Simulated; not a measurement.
# I-4 (COD entry) Al2CdS4, size series (112 atoms) in motion, part 2 of 2

How do the atoms of I-4 (COD entry) Al2CdS4, size series (112 atoms) move, and what local order do they keep?

Kohn-Sham DFT, PBE, PAW (set soft_2), plane waves.

The cell: 32 Al, 16 Cd and 64 S. The Brillouin zone is sampled at Γ only, in a cell whose shortest periodic width is 11 Å.

So far. Step 2 (Dynamics started at 300 K): Over the second half of 202 fs the temperature averages 468 K with swings of 104 K r.m.s. The conserved energy stays within 0.45 meV/atom, peak to peak. From first frame to last S has the largest mean square displacement, 0.053 Å² at the end; the farthest move is 0.49 Å. The mean temperature of 468 K lies well off the 300 K of the input, so the thermostat hasn't yet brought the run to equilibrium. The run spans 0.20 ps, too short for its means to be equilibrium values.

## (4) Single point at the last frame

The last frame is solved again with fuller output, to read the electronic structure of a thermally displaced geometry.

The input, input.yaml:

```yaml
crystal:
  lattice:
    - [11.128, 0.0, 0.0]
    - [0.0, 11.128, 0.0]
    - [0.0, 0.0, 20.64]
  atoms:
    - { symbol: Al, position: [0.99692, 0.24949, 0.12091] }
    - { symbol: Al, position: [0.25457, 0.00899, 0.37455] }
    - { symbol: Al, position: [0.9969, 0.00605, 0.99958] }
    - { symbol: Al, position: [0.24196, 0.2495, 0.24763] }
    - { symbol: Cd, position: [0.24515, 0.25524, 0.00043] }
    - { symbol: Cd, position: [0.99362, 0.01175, 0.24735] }
    - { symbol: S, position: [0.11654, 0.1183, 0.06911] }
    - { symbol: S, position: [0.3915, 0.38382, 0.06722] }
    - { symbol: S, position: [0.11477, 0.39259, 0.43748] }
    - { symbol: S, position: [0.39796, 0.12607, 0.43548] }
    - { symbol: S, position: [0.35312, 0.35537, 0.31773] }
    - { symbol: S, position: [0.13862, 0.13894, 0.32538] }
    - { symbol: S, position: [0.35679, 0.13611, 0.18405] }
    - { symbol: S, position: [0.1335, 0.36571, 0.18237] }
    - { symbol: Al, position: [0.98728, 0.24337, 0.62635] }
    - { symbol: Al, position: [0.2515, 0.01088, 0.87522] }
    - { symbol: Al, position: [0.98928, 0.00436, 0.50333] }
    - { symbol: Al, position: [0.24175, 0.24895, 0.74863] }
    - { symbol: Cd, position: [0.24423, 0.24533, 0.49595] }
    - { symbol: Cd, position: [0.00194, 0.99575, 0.76419] }
    - { symbol: S, position: [0.10583, 0.11669, 0.57312] }
    - { symbol: S, position: [0.39203, 0.38647, 0.56788] }
    - { symbol: S, position: [0.11273, 0.37859, 0.92307] }
    - { symbol: S, position: [0.38666, 0.12151, 0.93289] }
    - { symbol: S, position: [0.36531, 0.3664, 0.81606] }
    - { symbol: S, position: [0.13601, 0.14211, 0.81715] }
    - { symbol: S, position: [0.37148, 0.14862, 0.68164] }
    - { symbol: S, position: [0.1221, 0.35968, 0.68181] }
    - { symbol: Al, position: [0.99745, 0.75816, 0.12639] }
    - { symbol: Al, position: [0.24503, 0.50751, 0.37482] }
    - { symbol: Al, position: [0.01101, 0.50019, 0.9936] }
    - { symbol: Al, position: [0.23753, 0.7545, 0.25424] }
    - { symbol: Cd, position: [0.24177, 0.75312, 0.99873] }
    - { symbol: Cd, position: [0.01521, 0.49428, 0.25229] }
    - { symbol: S, position: [0.11103, 0.62457, 0.06453] }
    - { symbol: S, position: [0.37595, 0.87925, 0.0689] }
    - { symbol: S, position: [0.12019, 0.89284, 0.43565] }
    - { symbol: S, position: [0.38731, 0.61191, 0.43357] }
    - { symbol: S, position: [0.3628, 0.86979, 0.31352] }
    - { symbol: S, position: [0.1308, 0.62835, 0.31888] }
    - { symbol: S, position: [0.36294, 0.63058, 0.18905] }
    - { symbol: S, position: [0.14478, 0.86054, 0.18972] }
    - { symbol: Al, position: [0.98616, 0.7474, 0.62257] }
    - { symbol: Al, position: [0.24425, 0.51024, 0.87162] }
    - { symbol: Al, position: [0.00155, 0.49857, 0.50265] }
    - { symbol: Al, position: [0.2439, 0.75301, 0.74434] }
    - { symbol: Cd, position: [0.25053, 0.74171, 0.49789] }
    - { symbol: Cd, position: [0.9968, 0.50265, 0.74652] }
    - { symbol: S, position: [0.10939, 0.61072, 0.56833] }
    - { symbol: S, position: [0.3866, 0.87792, 0.56307] }
    - { symbol: S, position: [0.1123, 0.89511, 0.92708] }
    - { symbol: S, position: [0.3774, 0.61616, 0.9333] }
    - { symbol: S, position: [0.36003, 0.87188, 0.81769] }
    - { symbol: S, position: [0.13888, 0.63604, 0.81113] }
    - { symbol: S, position: [0.37373, 0.64673, 0.68558] }
    - { symbol: S, position: [0.12257, 0.85708, 0.68056] }
    - { symbol: Al, position: [0.49271, 0.25164, 0.12494] }
    - { symbol: Al, position: [0.74709, 0.00438, 0.37317] }
    - { symbol: Al, position: [0.498, 0.0021, 0.99949] }
    - { symbol: Al, position: [0.73972, 0.25353, 0.25258] }
    - { symbol: Cd, position: [0.74402, 0.25207, 0.99768] }
    - { symbol: Cd, position: [0.49574, 0.00027, 0.24697] }
    - { symbol: S, position: [0.61984, 0.11165, 0.06849] }
    - { symbol: S, position: [0.89208, 0.37549, 0.06312] }
    - { symbol: S, position: [0.62159, 0.38553, 0.42917] }
    - { symbol: S, position: [0.87827, 0.11541, 0.42944] }
    - { symbol: S, position: [0.86807, 0.36401, 0.31488] }
    - { symbol: S, position: [0.63776, 0.1335, 0.31467] }
    - { symbol: S, position: [0.86883, 0.1424, 0.1787] }
    - { symbol: S, position: [0.6335, 0.36376, 0.18736] }
    - { symbol: Al, position: [0.51007, 0.25561, 0.62462] }
    - { symbol: Al, position: [0.73948, 0.00018, 0.87453] }
    - { symbol: Al, position: [0.5063, 0.99552, 0.50311] }
    - { symbol: Al, position: [0.74638, 0.25184, 0.74926] }
    - { symbol: Cd, position: [0.75171, 0.24597, 0.49377] }
    - { symbol: Cd, position: [0.4962, 0.00546, 0.74918] }
    - { symbol: S, position: [0.61689, 0.11566, 0.56656] }
    - { symbol: S, position: [0.88484, 0.39091, 0.57108] }
    [... 28 atom lines left out ...]
    - { symbol: S, position: [0.60519, 0.88183, 0.93514] }
    - { symbol: S, position: [0.86531, 0.61944, 0.9379] }
    - { symbol: S, position: [0.85422, 0.85656, 0.82452] }
    - { symbol: S, position: [0.628, 0.62987, 0.81809] }
    - { symbol: S, position: [0.86008, 0.63309, 0.68255] }
    - { symbol: S, position: [0.63374, 0.87554, 0.682] }
kpoints:
  mp_grid: { grid: [1, 1, 1] }
hamiltonian:
  xc: pbe
scf:
  occupations: { method: fermi_dirac, width: 0.025 }
output:
  forces: true
  stress: true
  populations: true
  dos:
    method: { smearing: { sigma: 0.15 } }
    de: 0.1
    projected: { site_lists: { Al: [Al], Cd: [Cd], S: [S] } }
  eigenvalues: true
  write_density: true
  write_potential: true
  volumetric_format: npy
  elf: true
```

Run with:

```sh
> dft run input.yaml --threads 8 --pin off --max-ram 15872MiB --backend cpu --events-out ev --progress --plain --runs-dir out
```

Numbers of over 12 decimals in the logs are rounded to 6 here.

The log of the run:

```text
[...]
Crystal: 112 atoms, lattice volume = 2555.900 Å³
Basis set: ecut = 420 eV, 49985 PW (Γ), exchange–correlation on 150×150×288 points (8 copies of the dense FFT grid, shifted against one another)
Bands: 512, of which v1, the nominal top of the filled ones, is band 400 counted from 1 (399 counted from 0)
Symmetry: 1 space group operations
[...]
k-points: 1
[...]
SCF iter   1: F=—  HF=-207108.005228 eV  |F-HF|=—  |Δ(HF+E_count)|=         —  Δρ=7.35e-4  dr2=1.59e-2  ethr=1.77e-3  ⟨swp⟩=7.0  Hψ=2132  notcnv=0  defer=72
[...]
SCF iter   7: F=-207108.001242 eV  HF=-207108.001242 eV  |F-HF|=1.23e-8  |Δ(HF+E_count)|=   1.02e-7  Δρ=1.59e-6  dr2=7.02e-8  ethr=1.25e-11  ⟨swp⟩=15.0  Hψ=4334  notcnv=0
SCF 1 converged in 7 iterations: F = -207108.001242 eV  dr2 = 7.02e-8
[...]
SCF converged after 7 iterations
Free energy (F): -207108.001242 eV
[...]
Internal energy: -207108.001242 eV  (E = F + TS)
E sigma→0 (E₀):  -207108.001242 eV
Fermi energy:    5.746312 eV
[...]
--- Forces (eV/Å), atoms counted from 1 ---
  atom   1  Al     0.80993009     0.21991218     0.48903220
  atom   2  Al     0.68275706    -0.57482966     0.80180714
  atom   3  Al     2.01716274    -0.68335650     0.44482834
  atom   4  Al    -0.05410362    -0.03719956     0.78911306
  atom   5  Cd     0.19216754     0.01052186    -0.08942622
  atom   6  Cd     0.49211200    -0.22839373     0.47497186
  atom   7  S     -0.08386004    -0.30572263    -0.34510104
  atom   8  S     -0.31464897     0.35554790    -0.37594374
  atom   9  S      0.49948484    -0.20926448    -0.83883440
  atom  10  S     -0.47955328    -1.11839265    -0.32840011
  atom  11  S      0.14989035     1.29314525     0.40278404
  atom  12  S     -0.66420215     0.22844523    -1.10215644
  atom  13  S      0.63311323     0.05189196    -0.72249683
  atom  14  S     -0.13175300    -0.54104847    -0.91415539
[...]
atom 111  S     -0.45460807     0.59405092     0.24574514
  atom 112  S      0.32923741    -0.50360431     0.40495520
  max |Σ_I F_I| component: 3.10e-5 eV/Å
--- Stress (GPa, compression-positive) ---
        0.791076      -0.208551       0.258879
       -0.208559       0.839365      -0.495307
        0.258882      -0.495304       0.734226
  P = ⅓ Tr σ = 0.7882 GPa (7.882 kbar)
--- Band table (eV) ---
[...]
--- Löwdin populations: 112 sites ---
  site symbol       q [e]
     0     Al      2.4490
     1     Al      2.4608
     2     Al      2.4045
[...]
111      S      6.5037
  spilling = 0.008674 (of n_electrons = 800.000000)
```

The job ended after 13 s (8 threads of Intel Xeon 6975P-C (Granite Rapids), shared host; peak memory 3.6 GiB).

Read from the output:

* free energy: -207108.0012 eV
* free energy per atom: -1849.1786 eV/atom
* SCF cycles: 7
* pressure: 0.7882 GPa
* r.m.s. force component: 0.6042 eV/Å
* longest force: 3.482 eV/Å
* Fermi energy: 5.746 eV
* gap (highest filled to lowest empty level): 2.593 eV
* spilling of the projection: 0.008674

Length of the force by element:

```csv
element,coordination,atoms,mean length of the force (eV/Å),spread,least,most
Al,all,32,1.12,0.545,0.406,2.72
Cd,all,16,0.594,0.255,0.212,1.22
S,all,64,0.893,0.495,0.183,3.48
```

Löwdin charges by element (they lack the spilled electrons, 0.062 e an atom on average):

```csv
element,coordination,atoms,mean charge (e),spread,least,most
Al,all,32,0.570,0.0206,0.534,0.610
Cd,all,16,1.31,0.0073,1.29,1.32
S,all,64,-0.504,0.0181,-0.552,-0.454
```

Density of states as counts of states in windows of 1 eV (from the Fermi level), total and the larger projections:

```csv
from (eV),to (eV),total,S p,Cd d,Al p,Al s,S s
-18,-15,0.0,0.0,0.0,0.0,0.0,0.0
-15,-14,1.3,0.0,0.0,0.0,0.3,0.8
-14,-13,50.1,0.8,0.9,5.8,6.3,35.3
-13,-12,76.6,0.5,1.8,12.3,1.4,59.2
-12,-11,0.1,0.0,0.0,0.0,0.0,0.1
-11,-9,0.0,0.0,0.0,0.0,0.0,0.0
-9,-8,159.8,5.9,150.2,1.1,0.8,1.6
-8,-7,0.1,0.0,0.1,0.0,0.0,0.0
-7,-6,34.5,20.4,0.9,1.9,9.2,1.2
-6,-5,32.3,19.6,0.7,2.7,4.4,1.5
-5,-4,69.9,48.4,1.1,11.1,1.8,2.5
-4,-3,73.4,57.9,0.9,9.6,0.8,1.7
-3,-2,100.6,88.2,1.7,5.8,0.5,1.8
-2,-1,73.3,67.6,1.1,1.6,0.2,0.9
-1,1,0.0,0.0,0.0,0.0,0.0,0.0
1,2,5.9,0.8,0.0,0.9,0.6,1.0
2,3,32.7,5.6,0.0,9.2,3.3,3.3
3,4,82.4,16.8,0.1,22.0,15.1,6.1
4,5,72.5,12.3,0.1,24.1,4.9,2.2
```

The stored curve holds about 672 of the 800 electrons; the rest, give or take the few that broadening carries across the Fermi level, lie in deeper levels below its range.

The levels nearest the highest filled one (over half full), pooled over k-points and spins:

```csv
level less the highest filled one (eV),occupation
-0.141,2
-0.124,2
-0.115,2
-0.092,2
-0.0711,2
0,2
2.59,0
3.23,0
3.28,0
3.30,0
3.37,0
3.44,0
```

ELF in the ac plane at fractional y = 0.000, with atoms of Al and Cd within 0.2 Å of it. It is the smooth field of the valence electrons, not physical close to the nuclei.

Ten even steps from '0' (0.01) to '9' (0.80), each cell a mean:
```
1477531001246621257531001467751
2588887425777532367776435888752
0245674101443100012453112554210
0001232114642100001353112432100
4322332235654212212454323332123
9742110001222368742110000011258
4321100000011357632221000233223
0013320000222111124664101577520
0000000000000000001111000111100
0256541001344210024442000344310
3687741002677742378874101578753
0243100000124410124420000124421
1587653100235641146542100246641
2478898534676642256787424787752
0023564111443100013465101454210
0012343113542100001243112442100
1123443224653211112454324664211
7531100000122368742111000121257
7521210000111357642110000011246
1112331001342111111221000233211
0000000000000000000000000000000
0135641001454310135664100256641
2367752002677742478885100478985
0144210000124411134320000013431
```
Columns run along a (11.1 Å), rows up along c (20.6 Å). Atoms in or near the plane, at fractional coordinates: Al at (0.25, 0.37), Al at (0.00, 0.00), Cd at (0.99, 0.25), Al at (0.25, 0.88), Al at (0.99, 0.50), Cd at (0.00, 0.76), Al at (0.75, 0.37), Al at (0.50, 0.00), Cd at (0.50, 0.25), Al at (0.74, 0.87), Al at (0.51, 0.50), Cd at (0.50, 0.75).

Electrostatic potential energy in the ac plane at fractional y = 0.000, with atoms of Al and Cd within 0.2 Å of it. With pseudopotentials it is smooth inside the atoms' cores, unlike the true potential.

Ten even steps from '_' (-17 eV) to '@' (11 eV), each cell a mean:
```
--::==##%%@@@@@@@@@@@@%%##==::------**%%@@@@@@@@@@@@%%%%**----
##%%%%%%%%%%##****##%%%%%%%%%%####%%%%%%%%##****##%%%%%%%%%%##
@@@@@@%%##++::----::==##%%@@@@@@@@@@%%%%++::----::--##%%@@@@@@
%%%%@@%%%%++::----::++##%%@@@@@@@@@@@@%%**::::--::==##%%@@@@%%
----**%%%%%%%%%%%%%%%%%%%%%%******##%%%%%%%%####%%%%%%%%##++--
____..**%%@@@@@@@@@@@@%%**::______..++%%@@@@@@@@@@@@@@%%==____
::--++%%@@@@@@@@@@@@@@%%##--______::**%%@@@@@@@@@@@@@@%%##==::
%%@@@@@@@@@@@@@@@@@@@@@@@@%%%%####%%%%@@@@@@@@@@@@@@@@@@@@@@%%
@@@@@@@@@@@@@@@@@@@@@@@@@@@@@@@@@@@@@@@@@@@@@@@@@@@@@@@@@@@@@@
@@@@@@@@@@@@@@@@@@@@@@@@@@@@@@@@@@@@@@@@@@@@@@@@@@@@@@@@@@@@@@
**##%%%%@@@@@@@@@@@@@@@@%%%%**++****##%%@@@@@@@@@@@@@@%%##**++
==::==##@@@@@@@@@@@@@@%%##==::====::==##%%@@@@@@@@@@%%##==::==
----**%%%%@@@@@@@@@@@@@@%%++--------++%%@@@@@@@@@@@@%%%%++----
%%%%%%%%%%%%##****##%%%%%%%%%%%%%%%%%%%%%%%%##**##%%%%%%%%%%%%
@@@@@@%%%%++::----::==##%%@@@@@@@@@@@@%%**::----::--**%%@@@@@@
@@@@@@@@%%**------::==##%%@@@@@@@@@@@@%%**--::--::--##%%@@@@@@
**##%%%%@@%%%%%%##%%%%%%%%%%##****##%%%%%%%%######%%%%%%%%##**
____--##%%@@@@@@@@@@@@%%**::______..++%%@@@@@@@@@@@@@@##==____
__..==##%%@@@@@@@@@@@@%%##--______::++%%@@@@@@@@@@@@@@%%++..__
####%%@@@@@@@@@@@@@@@@@@@@%%######%%%%@@@@@@@@@@@@@@@@@@%%%%##
@@@@@@@@@@@@@@@@@@@@@@@@@@@@@@@@@@@@@@@@@@@@@@@@@@@@@@@@@@@@@@
@@@@@@@@@@@@@@@@@@@@@@@@@@@@@@@@@@@@@@@@@@@@@@@@@@@@@@@@@@@@@@
**##%%%%%%@@@@@@@@@@@@@@%%%%##****##%%%%@@@@@@@@@@@@%%%%####**
==::==##%%@@@@@@@@@@@@%%##--::==--::++%%@@@@@@@@@@@@@@%%++::--
```
Columns run along a (11.1 Å; values clipped at the 3rd and 97th percentile), rows up along c (20.6 Å). Atoms in or near the plane, at fractional coordinates: Al at (0.25, 0.37), Al at (0.00, 0.00), Cd at (0.99, 0.25), Al at (0.25, 0.88), Al at (0.99, 0.50), Cd at (0.00, 0.76), Al at (0.75, 0.37), Al at (0.50, 0.00), Cd at (0.50, 0.25), Al at (0.74, 0.87), Al at (0.51, 0.50), Cd at (0.50, 0.75).

Mean Löwdin charges: Al +0.57, Cd +1.31, S -0.50 e (they miss 0.87 % of the electrons, so they add up to more than the cell's charge).

The surroundings of S42, which bears the longest force, nearest first, numbered as they follow in the input and with coordinates relative to it.

```csv
atom,x,y,z,distance (Å),bonds,Löwdin charge (e),Fx,Fy,Fz (eV/Å)
S42,0.00,0.00,0.00,0.00,3,-0.48,-2.37,1.45,-2.10
Al32,1.03,-1.18,1.33,2.06,4,0.61,1.83,-1.69,1.09
Al29,-1.64,-1.14,-1.31,2.39,4,0.55,0.79,-0.31,0.08
Cd6,-1.68,1.68,1.19,2.66,4,1.29,0.49,-0.23,0.47
S39,2.43,0.10,2.56,3.53,3,-0.51,-0.35,0.14,0.88
S41,2.43,-2.56,-0.01,3.53,3,-0.51,-0.74,0.03,0.37
S36,2.57,0.21,-2.49,3.59,3,-0.55,1.07,0.06,0.11
S35,-0.38,-2.63,-2.58,3.70,3,-0.52,-0.45,-0.39,0.22
S40,-0.16,-2.58,2.67,3.72,3,-0.49,0.04,1.18,0.24
S92,-2.77,0.38,-2.52,3.76,3,-0.49,-0.48,-0.52,0.80
S7,-0.31,2.87,-2.49,3.81,3,-0.50,-0.08,-0.31,-0.35
S13,2.36,3.07,-0.12,3.87,3,-0.50,0.63,0.05,-0.72
S97,-3.06,-2.49,-0.22,3.95,3,-0.48,0.09,0.16,0.57
```

The column of bonds counts only the pairs S-Al within 2.88 Å, S-Cd within 3.18 Å; other neighbours, such as metal atoms beside each other in a compound, aren't counted, and periodic images can show an atom twice.

## (5) What came out

```json
{"mean temperature, second half": "467.6 K", "temperature swing, second half": "103.9 K", "slope of the conserved energy against time, by least squares": "-0.9064 meV/atom/ps", "free energy per atom": "-1849.1786 eV/atom", "density": "3.063 g/cm³", "pressure": "0.7882 GPa", "r.m.s. force component": "0.6042 eV/Å", "gap (highest filled to lowest empty level)": "2.593 eV", "wall time of the 2 DFT runs": "7.7 min"}
```

**Reading.** Over the second half of 202 fs the temperature averages 468 K with swings of 104 K r.m.s. The conserved energy stays within 0.45 meV/atom, peak to peak. The mean temperature of 468 K lies well off the 300 K of the input, so the thermostat hasn't yet brought the run to equilibrium. The run spans 0.20 ps, too short for its means to be equilibrium values. Counting bonds as in the table, all Al atoms have 4, all Cd atoms have 4 and all S atoms have 3 bonded neighbours. Between filled and empty levels lie 2.59 eV at Γ alone; the mesh holds the band edges only if they fold onto it, so the gap at this level can be narrower or closed, while semilocal functionals tend to narrow gaps against experiment.

Caveats: The pressure of a single frame lacks the kinetic term, about 0.28 GPa here.

[Logs are printed without paths, hosts, clocks, repeated set-up lines and the standing remarks that a program may print on its own settings, such as how far it seeks lower states.]

[Hosts, paths, dates, database ids (printed as entryN), source tags and the programs' standing remarks are cut or masked in the printed files.]
